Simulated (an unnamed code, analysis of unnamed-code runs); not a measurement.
# H centre (neutral interstitial F) in BaF2: hyperfine coupling, PBE

How near does this set-up come to the measured hyperfine coupling? Subject: H centre (neutral interstitial F) in BaF2. Set-up: PBE, 96-site cell, PBE lattice, 300 eV, k: the single point 1/4 1/4 1/4 then 2x2x2 shifted 0.5 0.5 0.5. The model is a cell of 96 host atoms with 1 F put in. The isotropic coupling follows from the spin density at the nucleus, the nuclear g-factor and the total spin. This set-up takes another basis size than the usual one.

What was measured. 19F on the interstitial side, contact part, printed as 265 G: 742.7 MHz, by EPR (spin resonance) (quoted in “Geometry and charge distribution of H centres in the fluorite structure”, 1981, S Parker, K S Song, C R A Catlow and A M Stoneham, quoting earlier work (1974)). 19F on the lattice side, contact part, printed as 246 G: 689.4 MHz, by EPR (spin resonance) (quoted in “Geometry and charge distribution of H centres in the fluorite structure”, 1981, S Parker, K S Song, C R A Catlow and A M Stoneham, quoting earlier work (1974)). The calculation is set beside it at the end.

Program: the unnamed code. Level of theory: plane-wave PAW DFT, PBE; relaxation of all atoms of a defect supercell. Results are calculated unless marked as measured.

### Step 1. Set-up

The cell holds 97 atoms: 32 Ba and 65 F. Cell: a = 12.453 Å, b = 12.453 Å, c = 12.453 Å, α = 90.0°, β = 90.0°, γ = 90.0°. It derives from BaF2 (space group Fm-3m). Nearest the centre at fractional (0.338, 0.338, 0.338): F97 at 0.80 Å, F12 at 1.15 Å, Ba27 at 2.54 Å, Ba16 at 2.54 Å, Ba50 at 2.54 Å, F6 at 2.73 Å, F7 at 2.73 Å, F8 at 2.73 Å.

The host's primitive cell comes from a first run (plane-wave PAW DFT, PBE; relaxation of the host's cell and atoms): vectors of 4.403, 4.403 and 4.403 Å. That is 20.12 Å³ an atom, 1.3 % over the diffraction cell's volume. The supercell is built on it.

### Step 2. Relaxation, charge 0

Every later number rests on the structure around the defect, so the atoms are relaxed at the host's lattice first.

Contents of relax/input.yaml:

```yaml
relax:
  f_tol: 0.02
  max_steps: 80
  escape_saddle: false
crystal:
  lattice:
    - [12.45349846, 0.0, 0.0]
    - [0.0, 12.45349846, 0.0]
    - [0.0, 0.0, 12.45349846]
  atoms:
    - { symbol: Ba, position: [0.0, 0.0, 0.0] }
    - { symbol: Ba, position: [0.0, 0.25, 0.25] }
    - { symbol: Ba, position: [0.25, 0.0, 0.25] }
    - { symbol: Ba, position: [0.25, 0.25, 0.0] }
    - { symbol: F, position: [0.125, 0.125, 0.125] }
    - { symbol: F, position: [0.125, 0.375, 0.375] }
    - { symbol: F, position: [0.375, 0.125, 0.375] }
    - { symbol: F, position: [0.375, 0.375, 0.125] }
    - { symbol: F, position: [0.125, 0.125, 0.375] }
    - { symbol: F, position: [0.125, 0.375, 0.125] }
    - { symbol: F, position: [0.375, 0.125, 0.125] }
    - { symbol: F, position: [0.391228372, 0.391228372, 0.391228372] }
[... 3 atom lines left out ...]
    - { symbol: Ba, position: [0.25, 0.25, 0.5] }
    - { symbol: F, position: [0.125, 0.125, 0.625] }
[... 2 atom lines left out ...]
    - { symbol: F, position: [0.375, 0.375, 0.625] }
[... 1 atom line left out ...]
    - { symbol: F, position: [0.125, 0.375, 0.625] }
    - { symbol: F, position: [0.375, 0.125, 0.625] }
    - { symbol: F, position: [0.375, 0.375, 0.875] }
[... 2 atom lines left out ...]
    - { symbol: Ba, position: [0.25, 0.5, 0.25] }
[... 1 atom line left out ...]
    - { symbol: F, position: [0.125, 0.625, 0.125] }
[... 1 atom line left out ...]
    - { symbol: F, position: [0.375, 0.625, 0.375] }
[... 1 atom line left out ...]
    - { symbol: F, position: [0.125, 0.625, 0.375] }
[... 1 atom line left out ...]
    - { symbol: F, position: [0.375, 0.625, 0.125] }
[... 1 atom line left out ...]
    - { symbol: Ba, position: [0.0, 0.5, 0.5] }
[... 1 atom line left out ...]
    - { symbol: Ba, position: [0.25, 0.5, 0.75] }
    - { symbol: Ba, position: [0.25, 0.75, 0.5] }
    - { symbol: F, position: [0.125, 0.625, 0.625] }
[... 5 atom lines left out ...]
    - { symbol: F, position: [0.375, 0.625, 0.625] }
[... 2 atom lines left out ...]
    - { symbol: Ba, position: [0.5, 0.25, 0.25] }
[... 2 atom lines left out ...]
    - { symbol: F, position: [0.625, 0.125, 0.125] }
    - { symbol: F, position: [0.625, 0.375, 0.375] }
[... 2 atom lines left out ...]
    - { symbol: F, position: [0.625, 0.125, 0.375] }
    - { symbol: F, position: [0.625, 0.375, 0.125] }
[... 1 atom line left out ...]
    - { symbol: F, position: [0.875, 0.375, 0.375] }
    - { symbol: Ba, position: [0.5, 0.0, 0.5] }
    - { symbol: Ba, position: [0.5, 0.25, 0.75] }
[... 1 atom line left out ...]
    - { symbol: Ba, position: [0.75, 0.25, 0.5] }
    - { symbol: F, position: [0.625, 0.125, 0.625] }
[... 4 atom lines left out ...]
    - { symbol: F, position: [0.625, 0.375, 0.625] }
[... 2 atom lines left out ...]
    - { symbol: Ba, position: [0.5, 0.5, 0.0] }
    - { symbol: Ba, position: [0.5, 0.75, 0.25] }
    - { symbol: Ba, position: [0.75, 0.5, 0.25] }
[... 1 atom line left out ...]
    - { symbol: F, position: [0.625, 0.625, 0.125] }
[... 3 atom lines left out ...]
    - { symbol: F, position: [0.625, 0.625, 0.375] }
[... 3 atom lines left out ...]
    - { symbol: Ba, position: [0.5, 0.5, 0.5] }
[... 11 atom lines left out ...]
    - { symbol: F, position: [0.300504, 0.300504, 0.300504] }
basis:
  ecutwfc: 300
  xc_grid: 2
hamiltonian:
  xc: pbe
kpoints:
  mp_grid: { grid: [1, 1, 1], shift: [0.25, 0.25, 0.25] }
magnetization:
  spin_polarized: true
  initial_magnetization: 1
  spin_locking: { lock_magnetization: hard }
scf:
  occupations: { method: fermi_dirac, width: 0.01 }
  max_iter: 120
output:
  forces: true
checkpoint:
  write: "../relax.run"
  compress: false
  write_wavefunctions: true
  write_every: 100000
```

Command:

```
> dft run input.yaml --threads 4 --pin off --max-ram 7536MiB --backend cpu --events-out ev --progress --plain --runs-dir out
```

Numbers of over 12 decimals in the logs are rounded to 6 here.

The program printed:

```text
[... repeated set-up lines and file paths are left out, and long positions are rounded to six places ...]
Warning: basis.ecutwfc = 300 eV is below the records' recommended 420 eV, and the density's cutoff is lower with it unless basis.ecutrho_ratio is high enough to keep the records' density cutoff: compare with a run at a higher cutoff
Engine: dft, x86_64-unknown-linux-gnu
Pseudopotentials: kind: paw
Pseudopotential: Ba, paw, valence charge 10, recommended cutoff 420 eV (normal), Ba.paw
Pseudopotential: F, paw, valence charge 7, recommended cutoff 420 eV (normal), F.paw
Functional definition: PBE
  parameter kappa = 0.804
  parameter beta = 0.066725
  exchange = pbe_x(kappa = kappa, mu = beta*pi^2/3)
  correlation = pbe_c(beta = beta)
Crystal: 97 atoms, lattice volume = 1931.408 Å³
Basis set: ecut = 300 eV, 22887 PW (Γ), exchange–correlation on 144×144×144 points (8 copies of the dense FFT grid, shifted against one another)
Bands: 485, of which v1, the nominal top of the filled ones, is band 388 counted from 1 (387 counted from 0)
Symmetry: 6 space group operations
Space group: R3m (ITA 160), of the structure as read, at distance tolerance 1.2e-4 Å
Magnetic group: BNS 160.65 (UNI 1295), of the structure as read, at distance tolerance 1.2e-4 Å
k-points: 1
Non-local potential: Ba, projectors of the file, l = 0: 3, l = 1: 2, l = 2: 2, l = 3: 2
Non-local potential: F, projectors of the file, l = 0: 2, l = 1: 2, l = 2: 1
PAW form: soft (Blöchl's): semilocal exchange-correlation on the pseudo side does not see the compensation charge
PAW one-centre angular grid: Ba, 194 points (default); XC on 64 Gauss nodes
PAW one-centre angular grid: F, 110 points (default); XC on 64 Gauss nodes
Initial density: superposition of atomic densities (chi_scale 0.1, normalization cell, long waves kept (reshape's long-wave potential 0.34 eV rms))
Starting moments: Σ|m| = 1 μB on 97 of 97 sites
Initial wavefunctions: pseudopotential atomic-orbital guess
Functional: x = pbe(κ = 0.804, μ = 0.219515), c = pbe(β = 0.066725)
SCF iter   1: F=—  HF=-243185.053034 eV  |F-HF|=—  |Δ(HF+E_count)|=         —  Δρ=7.93e-2 (↑7.75e-2 ↓7.93e-2)  dr2=4.02e2  dr2_m=7.22e-1  M=1.000 μB ∫|m|=1.174 μB  β_m=0.30  ethr=3.10e-3  ⟨swp⟩=6.0  Hψ=4130  notcnv=0  defer=142
preconditioner: auto → Resta (q_TF=auto, 2.343 Å⁻¹)  ε∞=4.7  [insulator: Δε(μ)=0.300 eV  Ē_g=10.628 eV  σ=0.010 eV  W_gap=1.00  n_scr=436 (ndim 8)  ℏωp=20.4 eV  f_vac=0.000  D(μ)=0.00/eV (n_scr^D=0)  ε∞_Penn≈4.7]
spin=Collinear: Resta preconditioning applied to the charge; magnetization (m = ρ↑ − ρ↓) channel mixes plain (no charge-response kernel on spin).
SCF iter   2: F=—  HF=-243096.966397 eV  |F-HF|=—  |Δ(HF+E_count)|=    8.81e1  Δρ=2.26e-2 (↑2.06e-2 ↓2.26e-2)  dr2=5.49e1  dr2_m=7.12e-1  M=1.000 μB ∫|m|=1.284 μB  β_m=0.35  ethr=3.10e-3  ⟨swp⟩=4.0  Hψ=2254  notcnv=0  defer=174
SCF iter   3: F=—  HF=-243084.827773 eV  |F-HF|=—  |Δ(HF+E_count)|=    1.21e1  Δρ=1.13e-2 (↑1.03e-2 ↓1.13e-2)  dr2=1.89e1  dr2_m=2.70e-1  M=1.000 μB ∫|m|=1.295 μB  β_m=0.68  ethr=3.10e-3  ⟨swp⟩=3.0  Hψ=1879  notcnv=0  defer=186
SCF iter   4: F=—  HF=-243079.989907 eV  |F-HF|=—  |Δ(HF+E_count)|=    4.84e0  Δρ=1.54e-2 (↑5.52e-3 ↓1.54e-2)  dr2=6.20e0  dr2_m=6.00e-1  M=1.000 μB ∫|m|=1.268 μB  β_m=0.56  ethr=2.44e-3  ⟨swp⟩=4.0  Hψ=1915  notcnv=0  defer=186
SCF iter   5: F=—  HF=-243079.161657 eV  |F-HF|=—  |Δ(HF+E_count)|=   8.28e-1  Δρ=2.71e-3 (↑2.61e-3 ↓2.71e-3)  dr2=6.24e-1  dr2_m=2.42e-3  M=1.000 μB ∫|m|=1.281 μB  β_m=0.70  ethr=8.00e-4  ⟨swp⟩=2.5  Hψ=1869  notcnv=0  defer=186
SCF iter   6: F=—  HF=-243079.465886 eV  |F-HF|=—  |Δ(HF+E_count)|=   3.04e-1  Δρ=1.42e-3 (↑1.25e-3 ↓1.42e-3)  dr2=1.25e-1  dr2_m=8.56e-4  M=1.000 μB ∫|m|=1.286 μB  β_m=0.73  ethr=8.05e-5  ⟨swp⟩=3.5  Hψ=1879  notcnv=0  defer=186
SCF iter   7: F=—  HF=-243079.579710 eV  |F-HF|=—  |Δ(HF+E_count)|=   1.14e-1  Δρ=9.26e-4 (↑7.14e-4 ↓9.26e-4)  dr2=3.94e-2  dr2_m=6.79e-4  M=1.000 μB ∫|m|=1.283 μB  β_m=0.69  ethr=1.61e-5  ⟨swp⟩=5.0  Hψ=1553  notcnv=0  defer=186
SCF iter   8: F=—  HF=-243079.609099 eV  |F-HF|=—  |Δ(HF+E_count)|=   2.94e-2  Δρ=2.63e-4 (↑1.79e-4 ↓2.63e-4)  dr2=3.11e-3  dr2_m=1.39e-4  M=1.000 μB ∫|m|=1.281 μB  β_m=0.83  ethr=5.08e-6  ⟨swp⟩=3.0  Hψ=1842  notcnv=0  defer=186
SCF iter   9: F=—  HF=-243079.618128 eV  |F-HF|=—  |Δ(HF+E_count)|=   9.03e-3  Δρ=2.26e-4 (↑1.36e-4 ↓2.26e-4)  dr2=1.63e-3  dr2_m=7.68e-5  M=1.000 μB ∫|m|=1.282 μB  β_m=0.68  ethr=4.01e-7  ⟨swp⟩=3.0  Hψ=1572  notcnv=0  defer=186
SCF iter  10: F=—  HF=-243079.618217 eV  |F-HF|=—  |Δ(HF+E_count)|=   8.91e-5  Δρ=4.71e-5 (↑2.65e-5 ↓4.71e-5)  dr2=7.68e-5  dr2_m=4.00e-6  M=1.000 μB ∫|m|=1.281 μB  β_m=0.73  ethr=2.11e-7  ⟨swp⟩=2.0  Hψ=1568  notcnv=0  defer=186
SCF iter  11: F=—  HF=-243079.618300 eV  |F-HF|=—  |Δ(HF+E_count)|=   8.29e-5  Δρ=1.91e-5 (↑1.40e-5 ↓1.91e-5)  dr2=1.31e-5  dr2_m=5.39e-7  M=1.000 μB ∫|m|=1.281 μB  β_m=0.70  ethr=9.91e-9  ⟨swp⟩=2.0  Hψ=1559  notcnv=0  defer=186
SCF iter  12: F=-243079.618311 eV  HF=-243079.618309 eV  |F-HF|=1.46e-6  |Δ(HF+E_count)|=   9.00e-6  Δρ=6.50e-6 (↑6.50e-6 ↓6.39e-6)  dr2=2.28e-6  dr2_m=2.58e-8  M=1.000 μB ∫|m|=1.281 μB  ethr=1.29e-9  ⟨swp⟩=3.0  Hψ=2403  notcnv=0
SCF 1 converged in 12 iterations: F = -243079.618311 eV  dr2 = 2.28e-6
  greatest PAW one-centre occupation: 0.956 electrons in one spin orbital (limit 2), on the Ba atom at site 84 (counted from 0), in its partial waves of l = 0
relax step   1: F+E_penalty+E_count = -243079.61831070 eV  Δ(F+E_penalty+E_count) = +0.000e0 eV  max|allowed force component| = 8.617e-1 eV/Å  Δτ_max = 0.0000 Å  (12 SCF iters, dr2 threshold 1.00e-5 eV, accepted)
[... the SCF cycles and remarks between the steps are left out from here to the last step ...]
relax step   2: F+E_penalty+E_count = -243079.75861066 eV  Δ(F+E_penalty+E_count) = -1.403e-1 eV  max|allowed force component| = 4.509e-1 eV/Å  Δτ_max = 0.1985 Å  (8 SCF iters, dr2 threshold 4.64e-5 eV, accepted)
relax step   3: F+E_penalty+E_count = -243080.00534224 eV  Δ(F+E_penalty+E_count) = -2.467e-1 eV  max|allowed force component| = 7.121e-2 eV/Å  Δτ_max = 0.2000 Å  (9 SCF iters, dr2 threshold 1.27e-5 eV, accepted)
relax step   4: F+E_penalty+E_count = -243080.02468481 eV  Δ(F+E_penalty+E_count) = -1.934e-2 eV  max|allowed force component| = 4.442e-2 eV/Å  Δτ_max = 0.1190 Å  (11 SCF iters, accepted)
relax step   5: F+E_penalty+E_count = -243080.02681744 eV  Δ(F+E_penalty+E_count) = -2.133e-3 eV  max|allowed force component| = 4.521e-2 eV/Å  Δτ_max = 0.0687 Å  (11 SCF iters, accepted)
relax step   6: F+E_penalty+E_count = -243080.02811501 eV  Δ(F+E_penalty+E_count) = -1.298e-3 eV  max|allowed force component| = 3.941e-2 eV/Å  Δτ_max = 0.0181 Å  (8 SCF iters, dr2 threshold 7.96e-7 eV, accepted)
relax step   7: F+E_penalty+E_count = -243080.03210637 eV  Δ(F+E_penalty+E_count) = -3.991e-3 eV  max|allowed force component| = 2.769e-3 eV/Å  Δτ_max = 0.0228 Å  (8 SCF iters, dr2 threshold 1.18e-6 eV, accepted)
iter 1 solved again at ethr=1.25e-11 eV; its pass at ethr=3.10e-3 eV (dr2=9.67e-8 eV) is discarded
SCF iter   1: F=—  HF=-243080.032106 eV  |F-HF|=—  |Δ(HF+E_count)|=         —  Δρ=1.45e-6 (↑1.07e-6 ↓1.45e-6)  dr2=9.68e-8  dr2_m=2.25e-9  M=1.000 μB ∫|m|=1.276 μB  β_m=0.30  ethr=1.25e-11  ⟨swp⟩=1.0  Hψ=2692  notcnv=0  defer=186
SCF iter   2: F=-243080.032106 eV  HF=-243080.032106 eV  |F-HF|=1.00e-8  |Δ(HF+E_count)|=   6.11e-9  Δρ=5.48e-7 (↑4.56e-7 ↓5.48e-7)  dr2=2.48e-8  dr2_m=6.64e-10  M=1.000 μB ∫|m|=1.276 μB  ethr=1.25e-11  ⟨swp⟩=3.0  Hψ=2264  notcnv=0
SCF 8 converged in 2 iterations: F = -243080.032106 eV  dr2 = 2.48e-8
relax step   8: F+E_penalty+E_count = -243080.03210641 eV  Δ(F+E_penalty+E_count) = -4.278e-8 eV  max|allowed force component| = 2.766e-3 eV/Å  Δτ_max = 0.0000 Å  (2 SCF iters, accepted)
NSCF: frozen V_eff on 1 k-points
the band table was solved once a step of the walk had ended and its energy, with any forces and stress, was formed, with the checks that follow a solve (3391 applications of the Hamiltonian). They found nothing against the state; [...]
SCF converged after 2 iterations
Magnetization: 1.0000 μB (388.0000 up, 387.0000 down)
Absolute magnetization: 1.2772 μB (∫|ρ↑−ρ↓|, with the PAW one-centre terms)
Spin contamination: 0.0021 ħ² per cell (⟨S²⟩ above its minimum at these occupations)
Per-site moments (μB) at R_I (Å): [(0.000442164, 1.111123), (-0.000245641, 1.108191), (-0.000245641, 1.108191), [... 94 left out ...]
Free energy (F): -243080.032106 eV
Harris-Foulkes:  -243080.032106 eV  (|F-HF|=1.00e-8)
Internal energy: -243080.032106 eV  (E = F + TS)
E sigma→0 (E₀):  -243080.032106 eV
Entropy (-TS):   -0.000001 eV (-0.000 meV/atom)
Fermi energy:    3.254486 (↑ 6.624509, ↓ 3.254349) eV
--- Per-component energies (eV) ---
  E_band       = -3384.998007
  E_kinetic    = 19227.825509
  E_local      = -50421.711979  (includes V_loc(G=0)·N_el)
  E_nonlocal   = 6274.390457
  E_hartree    = 19032.153271
  E_xc         = -10729.879940
  E_vxc        = -11196.487021  (∫ρ·V_xc dr)
  E_paw        = -180157.061013  (= ΣΔE_a)
  E_vpaw       = -5334.017086  (= ΣTr[D̂ρ^β])
  E_aug_tail   = 0.697396  (compensation charges beyond the density's cutoff)
  E_ewald      = -46306.445806
  E_smearing   = -0.000001  (= −TS)
  E_closure    = 0.000000  (closes the sum)
  Σ components = -243080.032106   (vs F -243080.032106, Δ=0.00e0)
--- Forces (eV/Å), atoms counted from 1 ---
  atom   1  Ba    -0.00135030    -0.00135030    -0.00135030
  atom   2  Ba     0.00042732    -0.00025999    -0.00025999
  [... 3 atoms left out ...]
  atom   6  F      0.00275322    -0.00018861    -0.00018861
  atom   7  F     -0.00018861     0.00275322    -0.00018861
  atom   8  F     -0.00018861    -0.00018861     0.00275322
  [... 3 atoms left out ...]
  atom  12  F      0.00084212     0.00084212     0.00084212
  [... 3 atoms left out ...]
  atom  16  Ba    -0.00249789    -0.00249789     0.00185114
  [... 10 atoms left out ...]
  atom  27  Ba    -0.00249789     0.00185114    -0.00249789
  [... 3 atoms left out ...]
  atom  31  F      0.00084512     0.00130508     0.00084512
  [... 18 atoms left out ...]
  atom  50  Ba     0.00185114    -0.00249789    -0.00249789
  [... 34 atoms left out ...]
  atom  85  Ba    -0.00103289    -0.00103289    -0.00103289
  [... 11 atoms left out ...]
  atom  97  F     -0.00246106    -0.00246106    -0.00246106
  max |Σ_I F_I| component: 1.23e-3 eV/Å
--- Band table (eV) ---
  k-point 0 ↑: bands = ["-19.9805", "-19.9298", "-19.8798", "-19.8798", [... 477 left out ...] "13.0261", "13.0595", "13.0595", "13.1024"]
  k-point 0 ↓: bands = ["-19.9708", "-19.9239", "-19.8798", "-19.8798", [... 477 left out ...] "13.0312", "13.0611", "13.0611", "13.1062"]
--- Relaxed structure (8 steps of the walk, 8 accepted, 0 SCFs on fresh bases) ---
  F+E_penalty+E_count = -243080.03210641 eV   max|allowed force component| = 2.766e-3 eV/Å
  atoms:
    - { symbol: Ba, position: [0.001414, 0.001414, 0.001414] }
    - { symbol: Ba, position: [0.002155, 0.252058, 0.252058] }
    [... 3 atoms left out ...]
    - { symbol: F, position: [0.117698, 0.380873, 0.380873] }
    - { symbol: F, position: [0.380873, 0.117698, 0.380873] }
    - { symbol: F, position: [0.380873, 0.380873, 0.117698] }
    [... 3 atoms left out ...]
    - { symbol: F, position: [0.374774, 0.374774, 0.374774] }
    [... 3 atoms left out ...]
    - { symbol: Ba, position: [0.246608, 0.246608, 0.500007] }
    [... 10 atoms left out ...]
    - { symbol: Ba, position: [0.246608, 0.500007, 0.246608] }
    [... 3 atoms left out ...]
    - { symbol: F, position: [0.375225, 0.620200, 0.375225] }
    [... 18 atoms left out ...]
    - { symbol: Ba, position: [0.500007, 0.246608, 0.246608] }
    [... 34 atoms left out ...]
    - { symbol: Ba, position: [0.503132, 0.503132, 0.503132] }
    [... 11 atoms left out ...]
    - { symbol: F, position: [0.276555, 0.276555, 0.276555] }
```

The job ended after 5.9 min (4 threads of Intel Xeon Platinum 8488C (Sapphire Rapids), shared host; peak memory 5.9 GiB).

(Continued in part 2 of 2.)

[Logs are printed without paths, hosts, clocks, repeated set-up lines and the standing remarks that a program may print on its own settings, such as how far it seeks lower states.]

[Hosts, paths, dates, database ids (printed as entryN), source tags and the programs' standing remarks are cut or masked in the printed files.]

[For some hosts the program warned that the k-mesh of the response run may be too coarse for force constants and the static dielectric constant; such warnings are not shown here.]
